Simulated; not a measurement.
## ZrCl (model structure): convergence and level of theory in optics

How far do the settings move the optical read-outs of ZrCl (model structure)? The cell was made here by substitution or stacking, whether or not such a phase is known.

Calculated with an electronic-structure code; DFT, PBE, plane-wave PAW, default files, scalar-relativistic, independent-particle optical response without local fields.

### Step 1. The structure

The cell holds 4 atoms: 2 Zr and 2 Cl. Cell: a = 3.265 Å, b = 3.265 Å, c = 35.786 Å, α = 90.0°, β = 90.0°, γ = 120.0°. All Br replaced by Cl in a single layer of ZrBr. Vacuum lies along c. The height across the vacuum is the one that the program set for its solve, not the one typed.

### Step 2. Relaxation

Spectra hang on bond lengths, so the cell is first brought to its minimum.

This step: DFT, PBE, plane-wave PAW, default files, scalar-relativistic, relaxation.

Contents of input.yaml:

```yaml
crystal:
  lattice:
    - [3.2646886, 0.0, 0.0]
    - [-1.63234431, 2.82730327, 0.0]
    - [0.0, 0.0, 22.34130055]
  atoms:
    - { symbol: Zr, position: [0.0, 0.0, 0.55217765] }
    - { symbol: Zr, position: [0.33333333, 0.66666667, 0.44782235] }
    - { symbol: Cl, position: [0.0, 0.0, 0.36587472] }
    - { symbol: Cl, position: [0.33333333, 0.66666667, 0.63412528] }
  periodic: [true, true, false]
kpoints:
  mp_grid: { grid: [9, 9, 1] }
scf:
  occupations: { method: fermi_dirac, width: 0.05 }
hamiltonian:
  xc: pbe
  pseudopotentials: { kind: paw }
output:
  forces: true
  stress: true
relax:
  f_tol: 0.02
  max_steps: 50
  cell: {}
```

Command:

```bash
dft run input.yaml --threads 4 --pin off --max-ram 8192MiB --backend cpu --events-out ev --progress --plain --runs-dir out
```

Numbers of over 12 decimals in the logs are rounded to 6 here.

Log:

```text
[...]
cell:  # Å, volume = 348.0792 Å³
    - [3.351323, 5.926713853393542e-9, 0]
    - [-1.675662, 2.902331, 0]
    - [0, 0, 35.786133]
  atoms:
    - { symbol: Zr, position: [2.247011088767043e-17, -1.574771755534842e-17, 0.347309] }
    - { symbol: Zr, position: [0.333333, 0.666667, 0.276992] }
    - { symbol: Cl, position: [1.972280080351077e-17, -1.6483857072106216e-17, 0.226706] }
    - { symbol: Cl, position: [0.333333, 0.666667, 0.397594] }
[key lines of the parts left out:]
SCF converged after 6 iterations
Free energy (F): -10531.666010 eV
Fermi energy:    -4.499384 eV
P = ½ c Tr σ = -0.0062 N/m
```

Elapsed: 6.5 s, on 4 threads of AMD EPYC 9R14 (Zen 4), shared host; peak memory 0.72 GiB; 22 s of CPU time.

With the open boundary the program solves in a cell lengthened to 35.8 Å along the normal; volumes below are of that cell.

The steps of the relaxation:

```
step  energy less that of the first step (eV)  largest force component (eV/Å)  volume (Å³)
   1                                   0.0000                          1.5665       330.32
   2                                  -0.0837                          1.3587       339.87
   3                                  -0.2193                          0.1819       345.08
   4                                  -0.2241                          0.0174       349.12
   5                                  -0.2244                          0.0135       348.08
  6*                                  -0.2248                          0.0133       348.08
```

Relaxation steps marked * repeat the geometry before them on a plane-wave basis chosen anew for their cell, so energy and pressure can jump there.

Forces are held to the 12 operations that the run works with; a distortion that breaks them can't arise in this run.

```
cell as run  before  after  change
      a (Å)   3.265  3.351  +2.7 %
      b (Å)   3.265  3.351  +2.7 %
```

The atoms that moved most (Å, along periodic axes as changes of fractional coordinates times the final cell, across vacuum about the mean position):

```
atom     dx     dy      dz  length
 Zr2  0.000  0.000  -0.092   0.092
 Zr1  0.000  0.000   0.092   0.092
 Cl4  0.000  0.000   0.061   0.061
 Cl3  0.000  0.000  -0.061   0.061
```

The relaxation ends with a largest force component of 0.013 eV/Å.

### Step 3. Spectrum

With the density converged, the vertical transitions are summed over the zone.

This step: DFT, PBE, plane-wave PAW, default files, scalar-relativistic, independent-particle optical response without local fields.

Contents of input.yaml:

```yaml
crystal:
  lattice:
    - [3.3513234838, 5.9e-09, 0.0]
    - [-1.675661747, 2.9023312703, 0.0]
    - [0.0, 0.0, 21.12]
  atoms:
    - { symbol: Zr, position: [0.0, 0.0, 0.5595733213] }
    - { symbol: Zr, position: [0.3333333333, 0.6666666667, 0.4404266787] }
    - { symbol: Cl, position: [0.0, 0.0, 0.3552220113] }
    - { symbol: Cl, position: [0.3333333333, 0.6666666667, 0.6447779887] }
kpoints:
  mp_grid: { grid: [12, 12, 1] }
scf:
  occupations: { method: fermi_dirac, width: 0.05 }
hamiltonian:
  xc: pbe
  pseudopotentials: { kind: paw }
output:
  optics:
    e_range: [0, 10]
    de: 0.05
    sigma: 0.1
    drude_damping: 0.03
    nscf_kmesh: { grid: [21, 21, 1] }
    bands: { spectra_wanted_up_to: 10 }
```

Log:

```text
[...]
Crystal: 4 atoms, lattice volume = 205.427 Å³
Basis set: ecut = 420 eV, 4043 PW (Γ)
Bands: 23, of which v1, the nominal top of the filled ones, is band 19 counted from 1 (18 counted from 0)
[...]
k-points: 19 of 144
[...]
SCF 1 converged in 10 iterations: F = -10531.666442 eV  dr2 = 9.36e-12
[...]
SCF converged after 10 iterations
Free energy (F): -10531.666442 eV
[...]
Fermi energy:    1.901837 eV
[...]
(head of the table of spectra)
# intraband_term = drude
# n_periodic_directions = 2
# eps1_interband_at_0(xx yy zz xy xz yz) = 29.887285 29.887285 7.027432 0.000000 0.000000 -0.000000
# eps1_interband_at_0_completed(xx yy zz) = 29.914728 29.914728 7.051556
# k_sum = mesh_cells
# eps2_relative_error = 0.0041
# drude_weight_relative_error = 0.0057
# eps1_interband_at_0_relative_error = 0.0072
# f_sum_interband_n_eff(xx yy zz) = 29.015851 29.015851 29.791398
# f_sum_interband_n_eff_momentum_only(xx yy zz) = 31.250507 31.250507 32.123120
# fermi_ev = 1.896754
# fermi_mp_grid = 21 21 1
# fermi_mp_shift = 0 0 0
# occupation_method = fermi_dirac
# smearing_width_ev = 5e-2
# drude_damping_ev = 3e-2
# drude_plasma_energy_squared_ev2(xx yy zz xy xz yz) = 3.187317 3.187317 0.000000 -0.000000 0.000000 0.000000
# drude_plasma_energy_ev(xx yy zz) = 1.785306 1.785306 0.000000
# f_sum_intraband_n_eff(xx yy zz) = 0.474863 0.474863 0.000000
# f_sum_n_eff(xx yy zz) = 29.490714 29.490714 29.791398 of n_electrons = 38.000000
```

The job ended after 29 s (4 threads; peak memory 1.5 GiB; 1.9 min of CPU time).

Read-outs, printed or worked out from the files:

| Quantity | Value |
| --- | --- |
| strongest absorbance peak | 7.969 eV |
| peak absorbance | 17.34 % |
| bands summed | 56 |
| spectra valid up to | 15.50 eV |
| program's estimate of the k-sum error in Im epsilon | 0.41 % |
| electrons in the f-sum | 29.49 |

The absorbance of the free sheet, E ∥ x or y has structure finer than the step of the table below, so its rows give means over 0.5 eV, whole bins alone (the curve runs from 0.3 to 10 eV). Peaks (eV: height): 1.10: 12.6, 1.85: 16.9, 4.20: 16.9, 5.60: 13.5, 7.50: 16.1, 7.95: 17.3, 8.70: 16.5.

Absorbance of the free sheet, E ∥ x or y against photon energy; means over each step:

```
photon energy (eV)  absorbance of the free sheet, E ∥ x or y (%)
               1.0                                          9.52
               1.5                                          10.3
               2.0                                          12.3
               2.5                                          6.32
               3.0                                          6.29
               3.5                                          5.20
               4.0                                          12.9
               4.5                                          12.8
               5.0                                          11.1
               5.5                                          12.4
               6.0                                          5.51
               6.5                                          5.19
               7.0                                          9.63
               7.5                                          14.8
               8.0                                          15.2
               8.5                                          14.4
               9.0                                          14.1
               9.5                                          10.3
```

### Step 4. Functional LDA

Another local or semilocal functional on the same cell shows how much of the result is the choice of functional.

This step: DFT, LDA, plane-wave PAW, default files, scalar-relativistic, independent-particle optical response without local fields.

input.yaml, as its differences from that of step 3:

```diff
@@ -15,3 +15,3 @@
 hamiltonian:
-  xc: pbe
+  xc: lda
   pseudopotentials: { kind: paw }
```

Log:

```text
[...]
Crystal: 4 atoms, lattice volume = 205.427 Å³
Basis set: ecut = 420 eV, 4043 PW (Γ)
Bands: 23, of which v1, the nominal top of the filled ones, is band 19 counted from 1 (18 counted from 0)
[...]
k-points: 19 of 144
[...]
SCF 1 converged in 11 iterations: F = -10248.168006 eV  dr2 = 5.18e-13
[...]
SCF converged after 11 iterations
Free energy (F): -10248.168006 eV
[...]
Fermi energy:    1.627045 eV
[...]
(head of the table of spectra)
# intraband_term = drude
# n_periodic_directions = 2
[...]
# eps1_interband_at_0_completed(xx yy zz) = 32.618643 32.618643 7.080278
# k_sum = mesh_cells
# eps2_relative_error = 0.0042
# drude_weight_relative_error = 0.0054
# eps1_interband_at_0_relative_error = 0.0082
# f_sum_interband_n_eff(xx yy zz) = 28.922439 28.922439 29.725975
# f_sum_interband_n_eff_momentum_only(xx yy zz) = 31.280908 31.280908 32.188623
# fermi_ev = 1.621684
# fermi_mp_grid = 21 21 1
# fermi_mp_shift = 0 0 0
# occupation_method = fermi_dirac
# smearing_width_ev = 5e-2
# drude_damping_ev = 3e-2
[...]
# drude_plasma_energy_ev(xx yy zz) = 1.795347 1.795347 0.000000
# f_sum_intraband_n_eff(xx yy zz) = 0.480219 0.480219 0.000000
# f_sum_n_eff(xx yy zz) = 29.402658 29.402658 29.725975 of n_electrons = 38.000000
```

Run time: 28 s. Hardware: 4 threads; peak memory 1.5 GiB.

Read-outs, printed or worked out from the files:

```
strongest absorbance peak                           : 7.370 eV
peak absorbance                                     : 18.03 %
bands summed                                        : 55
spectra valid up to                                 : 15.09 eV
program's estimate of the k-sum error in Im epsilon : 0.42 %
electrons in the f-sum                              : 29.40
```

The absorbance of the free sheet has structure finer than the step of the table below, so its rows give means over 0.25 eV, whole bins alone (the curve runs from 0.3 to 10 eV). Peaks (eV: height): base run 1.100: 12.6, 1.850: 16.9, 4.200: 16.9, 5.600: 13.5, 7.500: 16.1, 7.950: 17.3, 8.700: 16.5; functional LDA 1.800: 16.9, 4.150: 16.9, 5.200: 13.6, 7.350: 18.0, 7.850: 17.7, 8.700: 16.8, 9.850: 12.7.

The runs together. Table of absorbance of the free sheet by photon energy; means over each step:

```
photon energy (eV)  base run (%)  functional LDA (%)
              0.50          3.09                3.29
              0.75          5.30                5.61
              1.00          10.5                10.7
              1.25          9.84                9.90
              1.50          10.3                10.8
              1.75          13.9                14.7
              2.00          12.2                11.3
              2.25          8.12                7.80
              2.50          5.84                5.97
              2.75          6.25                6.20
              3.00          6.46                6.44
              3.25          5.24                5.20
              3.50          4.60                5.09
              3.75          8.39                9.50
              4.00          12.7                14.6
              4.25          16.1                15.6
              4.50          12.6                12.0
              4.75          10.2                10.1
              5.00          11.1                12.0
              5.25          12.1                12.9
              5.50          12.5                12.5
              5.75          10.5                8.59
              6.00          4.78                4.47
              6.25          4.11                4.62
              6.50          5.45                5.89
              6.75          6.31                8.42
              7.00          10.2                11.1
              7.25          12.4                15.5
              7.50          15.5                15.9
              7.75          14.8                16.3
              8.00          16.3                15.5
              8.25          12.5                12.2
              8.50          14.4                14.6
              8.75          16.1                16.3
              9.00          14.0                13.5
              9.25          12.0                11.2
              9.50          10.0                9.98
              9.75          10.1                11.9
```

The strongest peak goes from 7.97 to 7.37 eV, at about the same cost.

### Step 5. Results

```json
{
 "strongest absorbance peak": "7.97 eV",
 "peak absorbance": "17.3 %"
}
```

**Reading.** In the base run the highest peak of the absorbance, the carriers’ rise at the lowest energies apart, is 17.3 % of normally incident light, at 7.97 eV (E ∥ x, up to 10 eV). The carriers' damping of 0.03 eV is typed, not computed; it shapes the response at the lowest energies. The run has no spin polarisation; magnetic order or correlation, untested here, could change the spectrum. In the base run the cell is 21.1 Å high, and the in-plane polarisability is (ε − 1) times that height over 4π; a run in another cell uses its own height. The Fermi-Dirac width of 0.05 eV acts as an electron temperature of 580 K in the carriers' term.

[Logs are printed without paths, hosts, clocks, repeated set-up lines and the standing remarks that a program may print on its own settings, such as how far it seeks lower states.]

[Hosts, paths, dates, database ids (printed as entryN), source tags and the programs' standing remarks are cut or masked in the printed files.]
